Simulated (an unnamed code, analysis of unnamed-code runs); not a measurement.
# Does Re_Ti go to the (010) surface of TiO2?

Question: does neutral Re_Ti prefer the (010) surface of TiO2 or the inside, and by how much? The same defect is put at one site in each of several layers from the top towards the middle of one slab. Model: a cell of 96 host atoms with 1 Ti taken out and 1 Re put in.

Method: plane-wave PAW DFT, PBEsol; a slab with vacuum, neutral defects, in the unnamed code.

In doubt: warnings of the run leave room for a lower electronic state (step 4), so energies may not be the lowest and differences between runs may mislead.

## 1. The starting structure

The cell holds 96 atoms: 31 Ti, 1 Re and 64 O. Cell: a = 9.091 Å, b = 11.039 Å, c = 22.000 Å, α = 90.0°, β = 90.0°, γ = 90.0°. It derives from TiO2 (space group Pbcn), repeated 2×2×1. Vacuum lies along c. Nearest the centre at fractional (0.471, 0.419, 0.664): Re6 at 0.00 Å, O19 at 1.80 Å, O17 at 1.81 Å, O47 at 1.86 Å, O68 at 2.07 Å, O94 at 2.12 Å, Ti32 at 2.98 Å, O21 at 3.18 Å.

The cell's shortest repeat is 9.1 Å.

## 2. The clean slab

The slab is cut stoichiometric, symmetric and without a dipole, at the in-plane lattice of the database's bulk structure, and all its atoms relax. Miller indices refer to pymatgen's conventional standard cell, whose axes can be ordered otherwise than in the space-group symbol.

slab/input.yaml reads:

```yaml
crystal:
  lattice:
    - [4.54535, 0.0, 0.0]
    - [0.0, 5.519619, 0.0]
    - [0.0, 0.0, 22.0]
  atoms:
    - { symbol: Ti, position: [0.5, 0.6729909, 0.332641] }
    - { symbol: Ti, position: [1.0, 0.8270091, 0.4442137] }
    - { symbol: Ti, position: [0.5, 0.3270091, 0.4442137] }
    - { symbol: Ti, position: [1.0, 0.1729909, 0.332641] }
    - { symbol: Ti, position: [0.5, 0.6729909, 0.5557863] }
    - { symbol: Ti, position: [1.0, 0.8270091, 0.667359] }
    - { symbol: Ti, position: [0.5, 0.3270091, 0.667359] }
    - { symbol: Ti, position: [1.0, 0.1729909, 0.5557863] }
    - { symbol: O, position: [0.7285494, 0.6182754, 0.4818469] }
    - { symbol: O, position: [0.2285494, 0.8817246, 0.2950078] }
    - { symbol: O, position: [0.7714506, 0.8817246, 0.3702743] }
    - { symbol: O, position: [0.2714506, 0.6182754, 0.4065804] }
    - { symbol: O, position: [0.7285494, 0.3817246, 0.3702743] }
    - { symbol: O, position: [0.2285494, 0.1182754, 0.4065804] }
    - { symbol: O, position: [0.7714506, 0.1182754, 0.4818469] }
    - { symbol: O, position: [0.2714506, 0.3817246, 0.2950078] }
    - { symbol: O, position: [0.7285494, 0.6182754, 0.7049922] }
    - { symbol: O, position: [0.2285494, 0.8817246, 0.5181531] }
    - { symbol: O, position: [0.7714506, 0.8817246, 0.5934196] }
    - { symbol: O, position: [0.2714506, 0.6182754, 0.6297257] }
    - { symbol: O, position: [0.7285494, 0.3817246, 0.5934196] }
    - { symbol: O, position: [0.2285494, 0.1182754, 0.6297257] }
    - { symbol: O, position: [0.7714506, 0.1182754, 0.7049922] }
    - { symbol: O, position: [0.2714506, 0.3817246, 0.5181531] }
basis:
  ecutwfc: 420
  xc_grid: 2
hamiltonian:
  xc: pbesol
  pseudopotentials: { kind: paw, paw: { folder: soft_1 }, xc_functional: pbe }
kpoints:
  mp_grid: { grid: [4, 4, 1] }
scf:
  occupations: { method: fermi_dirac, width: 0.01 }
  max_iter: 80
relax:
  f_tol: 0.01
  max_steps: 100
  random_displacement: { amplitude: 0.03, seed: 940 }
output:
  forces: true
  eigenvalues: true
```

Run with:

```
$ dft run input.yaml --threads 32 --pin off --max-ram 84787MiB --backend cuda --events-out ev --progress --plain --runs-dir out --max-vram 78GiB
```

Numbers of over 12 decimals in the logs are rounded to 6 here.

The program printed:

```text
[...]
Engine: dft, aarch64-unknown-linux-gnu
[...]
Pseudopotential: Ti, paw, valence charge 12, recommended cutoff 420 eV (normal), soft_1/Ti.paw
Pseudopotential: O, paw, valence charge 6, recommended cutoff 420 eV (normal), soft_1/O.paw
Functional definition: PBEsol
[...]
Crystal: 24 atoms, lattice volume = 551.949 Å³
Basis set: ecut = 420 eV, 10777 PW (Γ), exchange–correlation on 64×80×300 points (8 copies of the dense FFT grid, shifted against one another)
Bands: 120, of which v1, the nominal top of the filled ones, is band 96 counted from 1 (95 counted from 0)
[...]
k-points: 10 of 16 (time reversal used)
[...]
preconditioner: auto → Resta (q_TF=auto, 2.288 Å⁻¹)  ε∞=4.6  [insulator: Δε(μ)=2.016 eV  Ē_g=9.418 eV  σ=0.010 eV  W_gap=1.00  n_scr=106 (ndim 8)  ℏωp=17.9 eV  f_vac=0.521  D(μ)=0.00/eV (n_scr^D=0)  ε [...]
[...]
SCF 2 converged in 8 iterations: F = -28794.070963 eV  dr2 = 2.80e-5
[...]
SCF 4 converged in 9 iterations: F = -28794.669667 eV  dr2 = 1.21e-5
[...]
relax step   9: F+E_penalty+E_count = -28795.03145424 eV  Δ(F+E_penalty+E_count) = -6.820e-3 eV  max|allowed force component| = 2.992e-2 eV/Å  Δτ_max = 0.0309 Å  (7 SCF iters, dr2 threshold 1.20e-6 eV [...]
[...]
relax step  10: F+E_penalty+E_count = -28795.03254977 eV  Δ(F+E_penalty+E_count) = -1.096e-3 eV  max|allowed force component| = 1.681e-2 eV/Å  Δτ_max = 0.0111 Å  (7 SCF iters, dr2 threshold 1.81e-7 eV [...]
[...]
relax step  12: F+E_penalty+E_count = -28795.03283581 eV  Δ(F+E_penalty+E_count) = -1.448e-5 eV  max|allowed force component| = 8.745e-3 eV/Å  Δτ_max = 0.0007 Å  (6 SCF iters, accepted)
[...]
--- Relaxed structure (12 steps of the walk, 10 accepted, 0 SCFs on fresh bases) ---
[...]
```

Elapsed: 19 s, on 1 × NVIDIA GB200 with 32 threads of Arm Neoverse V2, shared host; peak memory 1.2 GiB; 2.2 min of CPU time.

The steps of the relaxation:

| step | energy less that of the first step (eV) | largest force component (eV/Å) |
| --- | --- | --- |
| 1 | 0.0000 | 4.7127 |
| 2 | -1.7863 | 2.4090 |
| 3 | -2.4041 | 1.8737 |
| 4 | -2.3850 | 1.4163 |
| 5 | -2.7019 | 0.2344 |
| 6 | -2.7258 | 0.1280 |
| 7 | -2.7244 | 0.4285 |
| 8 | -2.7400 | 0.0665 |
| 9 | -2.7468 | 0.0299 |
| 10 | -2.7479 | 0.0168 |
| 11 | -2.7482 | 0.0153 |
| 12 | -2.7482 | 0.0087 |

Relaxation steps 4, 7 were tried and not accepted.

The atoms that moved most (Å, from the sites as typed, ahead of the random displacement, the mean shift of all atoms taken out):

| atom | dx | dy | dz | length |
| --- | --- | --- | --- | --- |
| Ti7 | 0.262 | 0.054 | -0.078 | 0.278 |
| Ti6 | -0.262 | 0.054 | -0.078 | 0.278 |
| Ti4 | 0.262 | -0.054 | 0.078 | 0.278 |
| Ti1 | -0.262 | -0.054 | 0.078 | 0.278 |
| O17 | 0.154 | -0.176 | -0.072 | 0.244 |
| O23 | -0.154 | -0.176 | -0.072 | 0.244 |
| O10 | 0.154 | 0.176 | 0.072 | 0.244 |
| O16 | -0.154 | 0.176 | 0.072 | 0.244 |

Final coordinates:

```xyz
24
Lattice="4.5454 0.0000 0.0000 0.0000 5.5196 0.0000 0.0000 0.0000 22.0000" Properties=species:S:1:pos:R:3
Ti    2.0081    3.6623    7.3974
Ti    4.3743    4.6229    9.7365
Ti    2.4384    1.8631    9.7364
Ti    4.8046    0.9025    7.3974
Ti    2.1016    3.6595   12.2670
Ti    4.2807    4.6201   14.6060
Ti    2.5320    1.8603   14.6061
Ti    4.7110    0.8997   12.2670
O     3.2882    3.4188   10.6021
O     1.1901    5.0440    6.5638
O     3.5447    4.8595    8.0926
O     1.2088    3.4845    9.0031
O     3.2680    2.0997    8.0926
O     1.0585    0.7247    9.0031
O     3.5245    0.6590   10.6021
O     1.0773    2.2842    6.5638
O     3.4628    3.2384   15.4396
O     1.0155    4.8636   11.4014
O     3.4815    4.7978   13.0004
O     1.2720    3.4229   13.9109
O     3.3312    2.0380   13.0004
O     0.9953    0.6631   13.9109
O     3.3499    0.4786   15.4396
O     1.2518    2.1038   11.4014
```

With the common shift taken out, atoms move by up to 0.28 Å from the bulk-cut sites, and by up to 0.08 Å along the normal.

On a dense mesh the slab's energy differs by under 1 meV an atom, so the sampling is kept; the layers are compared at one sampling, where most of this error should cancel, which was not tested.

## 3. Does the supercell reconstruct?

The clean supercell is relaxed from displaced atoms, since a reconstruction that only the larger cell allows would otherwise be counted to the defect.

pristine.relax/input.yaml reads:

```yaml
crystal:
  lattice:
    - [9.0907, 0.0, 0.0]
    - [0.0, 11.039238, 0.0]
    - [0.0, 0.0, 22.0]
  atoms:
    - { symbol: Ti, position: [0.22089202, 0.33175247, 0.3362457] }
    - { symbol: Ti, position: [0.48118412, 0.41877264, 0.44256679] }
    - { symbol: Ti, position: [0.26822693, 0.16877154, 0.44256544] }
    - { symbol: Ti, position: [0.528522, 0.08175249, 0.33624443] }
[... 86 atom lines left out ...]
    - { symbol: O, position: [0.88297125, 0.93461755, 0.59092547] }
    - { symbol: O, position: [0.63992256, 0.81006714, 0.63231161] }
    - { symbol: O, position: [0.86644163, 0.6846177, 0.59092563] }
    - { symbol: O, position: [0.60948935, 0.56006716, 0.63231279] }
    - { symbol: O, position: [0.86849953, 0.54335343, 0.70180166] }
    - { symbol: O, position: [0.63770036, 0.69057579, 0.51824446] }
basis:
  ecutwfc: 420
  xc_grid: 2
hamiltonian:
  xc: pbesol
  pseudopotentials: { kind: paw, paw: { folder: soft_1 }, xc_functional: pbe }
kpoints:
  mp_grid: { grid: [2, 2, 1] }
scf:
  occupations: { method: fermi_dirac, width: 0.01 }
  max_iter: 100
output:
  forces: true
relax:
  f_tol: 0.015
  max_steps: 80
  random_displacement: { amplitude: 0.05, seed: 949 }
```

The program printed:

```text
[...]
Crystal: 96 atoms, lattice volume = 2207.797 Å³
Basis set: ecut = 420 eV, 43131 PW (Γ), exchange–correlation on 128×150×300 points (8 copies of the dense FFT grid, shifted against one another)
Bands: 480, of which v1, the nominal top of the filled ones, is band 384 counted from 1 (383 counted from 0)
[...]
k-points: 4
[...]
relax step   1: F+E_penalty+E_count = -115177.95347197 eV  Δ(F+E_penalty+E_count) = +0.000e0 eV  max|allowed force component| = 2.142e0 eV/Å  Δτ_max = 0.0000 Å  (13 SCF iters, dr2 threshold 5.63e-6 eV [...]
[...]
SCF iter   2: F=—  HF=-115179.734120 eV  |F-HF|=—  |Δ(HF+E_count)|=   3.13e-1  Δρ=3.50e-3  dr2=2.92e-1  ethr=1.98e-4  ⟨swp⟩=6.0  Hψ=3132  notcnv=0  defer=318
[...]
SCF iter   7: F=-115179.656425 eV  HF=-115179.656414 eV  |F-HF|=1.12e-5  |Δ(HF+E_count)|=   1.03e-5  Δρ=5.83e-5  dr2=7.12e-5  ethr=1.30e-8  ⟨swp⟩=3.0  Hψ=6930  notcnv=0
SCF 2 converged in 7 iterations: F = -115179.656425 eV  dr2 = 7.12e-5
[...]
SCF 5 converged in 9 iterations: F = -115180.131041 eV  dr2 = 3.36e-8
relax step   5: F+E_penalty+E_count = -115180.13104123 eV  Δ(F+E_penalty+E_count) = -3.754e-3 eV  max|allowed force component| = 1.166e-2 eV/Å  Δτ_max = 0.0131 Å  (9 SCF iters, accepted)
[...]
SCF converged after 9 iterations
[...]
```

The job ended after 7.5 s (1 × NVIDIA GB200 with 32 threads; peak memory 1.8 GiB).

Atoms end at most 0.00 Å from the small cell's positions, so the small cell's structure is at least a local minimum.

## 4. The defect, layer by layer

Each layer's defect is relaxed from random displacements. Layer 1 is shown in full.

layer1_M1.relax/input.yaml reads:

```yaml
crystal:
  lattice:
    - [9.0907, 0.0, 0.0]
    - [0.0, 11.039238, 0.0]
    - [0.0, 0.0, 22.0]
  atoms:
    - { symbol: Ti, position: [0.22077076, 0.33151645, 0.33621356] }
    - { symbol: Ti, position: [0.48112214, 0.41886354, 0.44251545] }
[... 2 atom lines left out ...]
    - { symbol: Ti, position: [0.23122948, 0.33145036, 0.5575793] }
    - { symbol: Re, position: [0.47079135, 0.41850333, 0.66392243] }
    - { symbol: Ti, position: [0.27847421, 0.16855128, 0.66391168] }
    - { symbol: Ti, position: [0.51821115, 0.08140759, 0.55759764] }
    - { symbol: O, position: [0.36165838, 0.30976086, 0.48185952] }
[... 7 atom lines left out ...]
    - { symbol: O, position: [0.38074948, 0.29340322, 0.70184558] }
    - { symbol: O, position: [0.11162554, 0.4405034, 0.51824629] }
    - { symbol: O, position: [0.38287068, 0.43464173, 0.59094261] }
    - { symbol: O, position: [0.13989069, 0.30990203, 0.63227766] }
    - { symbol: O, position: [0.36653495, 0.18464141, 0.59097237] }
    - { symbol: O, position: [0.10949991, 0.05999264, 0.63236518] }
    - { symbol: O, position: [0.36853645, 0.04340092, 0.70185419] }
    - { symbol: O, position: [0.13783639, 0.19047047, 0.51822806] }
[... 4 atom lines left out ...]
    - { symbol: Ti, position: [0.2311877, 0.83145162, 0.55761464] }
    - { symbol: Ti, position: [0.47091016, 0.91862733, 0.66396732] }
    - { symbol: Ti, position: [0.27861443, 0.66861952, 0.66396846] }
    - { symbol: Ti, position: [0.51822811, 0.58144484, 0.55760978] }
[... 6 atom lines left out ...]
    - { symbol: O, position: [0.38770452, 0.55972171, 0.48184437] }
[... 1 atom line left out ...]
    - { symbol: O, position: [0.38109548, 0.79333471, 0.70187776] }
[... 2 atom lines left out ...]
    - { symbol: O, position: [0.13996421, 0.80998427, 0.63235617] }
    - { symbol: O, position: [0.36656221, 0.68464228, 0.59099814] }
    - { symbol: O, position: [0.10950498, 0.55998055, 0.63234179] }
    - { symbol: O, position: [0.36846879, 0.54335776, 0.70183428] }
    - { symbol: O, position: [0.13781363, 0.69051286, 0.51828909] }
[... 4 atom lines left out ...]
    - { symbol: Ti, position: [0.73110556, 0.33151664, 0.55763454] }
    - { symbol: Ti, position: [0.9709194, 0.41863765, 0.66395607] }
    - { symbol: Ti, position: [0.77852989, 0.16860207, 0.66396569] }
[... 1 atom line left out ...]
    - { symbol: O, position: [0.86150927, 0.30990447, 0.48195021] }
[... 7 atom lines left out ...]
    - { symbol: O, position: [0.8810918, 0.29329388, 0.70181977] }
    - { symbol: O, position: [0.61156422, 0.44048843, 0.51824473] }
    - { symbol: O, position: [0.88291546, 0.43460227, 0.59098372] }
    - { symbol: O, position: [0.63986554, 0.31001906, 0.63239778] }
    - { symbol: O, position: [0.86645234, 0.18463759, 0.59098302] }
    - { symbol: O, position: [0.60947626, 0.05992611, 0.63233064] }
    - { symbol: O, position: [0.86844898, 0.04330892, 0.7018122] }
    - { symbol: O, position: [0.63772945, 0.19051057, 0.51830556] }
[... 6 atom lines left out ...]
    - { symbol: Ti, position: [0.77854294, 0.66868985, 0.66395049] }
    - { symbol: Ti, position: [1.01819772, 0.581457, 0.55760971] }
[... 8 atom lines left out ...]
    - { symbol: O, position: [0.88110685, 0.79332156, 0.70181673] }
[... 2 atom lines left out ...]
    - { symbol: O, position: [0.63993969, 0.81003117, 0.6323338] }
    - { symbol: O, position: [0.86646807, 0.6846184, 0.590974] }
    - { symbol: O, position: [0.6094731, 0.55994256, 0.63227807] }
    - { symbol: O, position: [0.86837575, 0.54332476, 0.70180099] }
    - { symbol: O, position: [0.63770269, 0.69050597, 0.51824183] }
basis:
  ecutwfc: 420
  xc_grid: 2
hamiltonian:
  xc: pbesol
  pseudopotentials: { kind: paw, paw: { folder: soft_1 }, xc_functional: pbe }
kpoints:
  mp_grid: { grid: [2, 2, 1] }
magnetization:
  spin_polarized: true
  initial_magnetization: 1
  spin_locking: { lock_magnetization: hard }
scf:
  occupations: { method: fermi_dirac, width: 0.01 }
  max_iter: 80
output:
  forces: true
relax:
  f_tol: 0.03
  max_steps: 90
  random_displacement: { amplitude: 0.05, seed: 941 }
```

The program printed:

```text
[...]
Crystal: 96 atoms, lattice volume = 2207.797 Å³
Basis set: ecut = 420 eV, 43131 PW (Γ), exchange–correlation on 128×150×300 points (8 copies of the dense FFT grid, shifted against one another)
[...]
SCF iter  46: F=-123436.036145 eV  HF=-123436.036118 eV  |F-HF|=2.70e-5  |Δ(HF+E_count)|=   2.81e-5  Δρ=5.76e-5 (↑5.76e-5 ↓4.94e-5)  dr2=2.14e-5  dr2_m=5.09e-5  M=1.000 μB ∫|m|=1.789 μB  ethr=1.40e-9  [...]
[...]
iteration 46: the SCF's residuals had fallen too slowly under its mixing. It goes on by minimising its free energy, and can end on another state than longer mixing would; under `scf.algorithm: density [...]
[...]
SCF 1 converged in 51 iterations: F = -123436.038031 eV  dr2 = 2.05e-6
[...]
relax step   1: F+E_penalty+E_count = -123436.03803100 eV  Δ(F+E_penalty+E_count) = +0.000e0 eV  max|allowed force component| = 3.684e0 eV/Å  Δτ_max = 0.0000 Å  (51 SCF iters, dr2 threshold 2.25e-5 eV [...]
[...]
relax step   9: F+E_penalty+E_count = -123438.51670233 eV  Δ(F+E_penalty+E_count) = -2.620e-3 eV  max|allowed force component| = 1.312e-1 eV/Å  Δτ_max = 0.0134 Å  (8 SCF iters, dr2 threshold 3.60e-6 e [...]
[...]
relax step  19: F+E_penalty+E_count = -123438.53261132 eV  Δ(F+E_penalty+E_count) = -1.379e-3 eV  max|allowed force component| = 2.835e-2 eV/Å  Δτ_max = 0.0110 Å  (7 SCF iters, dr2 threshold 3.12e-6 e [...]
[...]
```

Elapsed: 1.9 min, on 1 × NVIDIA GB200 with 32 threads; peak memory 4.5 GiB; 9.6 min of CPU time.

(Part 1 of 2 ends here.)

[Logs are printed without paths, hosts, clocks, repeated set-up lines and the standing remarks that a program may print on its own settings, such as how far it seeks lower states.]

[Hosts, paths, dates, database ids (printed as entryN), source tags and the programs' standing remarks are cut or masked in the printed files.]

[Maps of the electrostatic potential energy from the unnamed code leave out the sawtooth potential of an applied field or a dipole correction, so their vacuum need not be flat.]
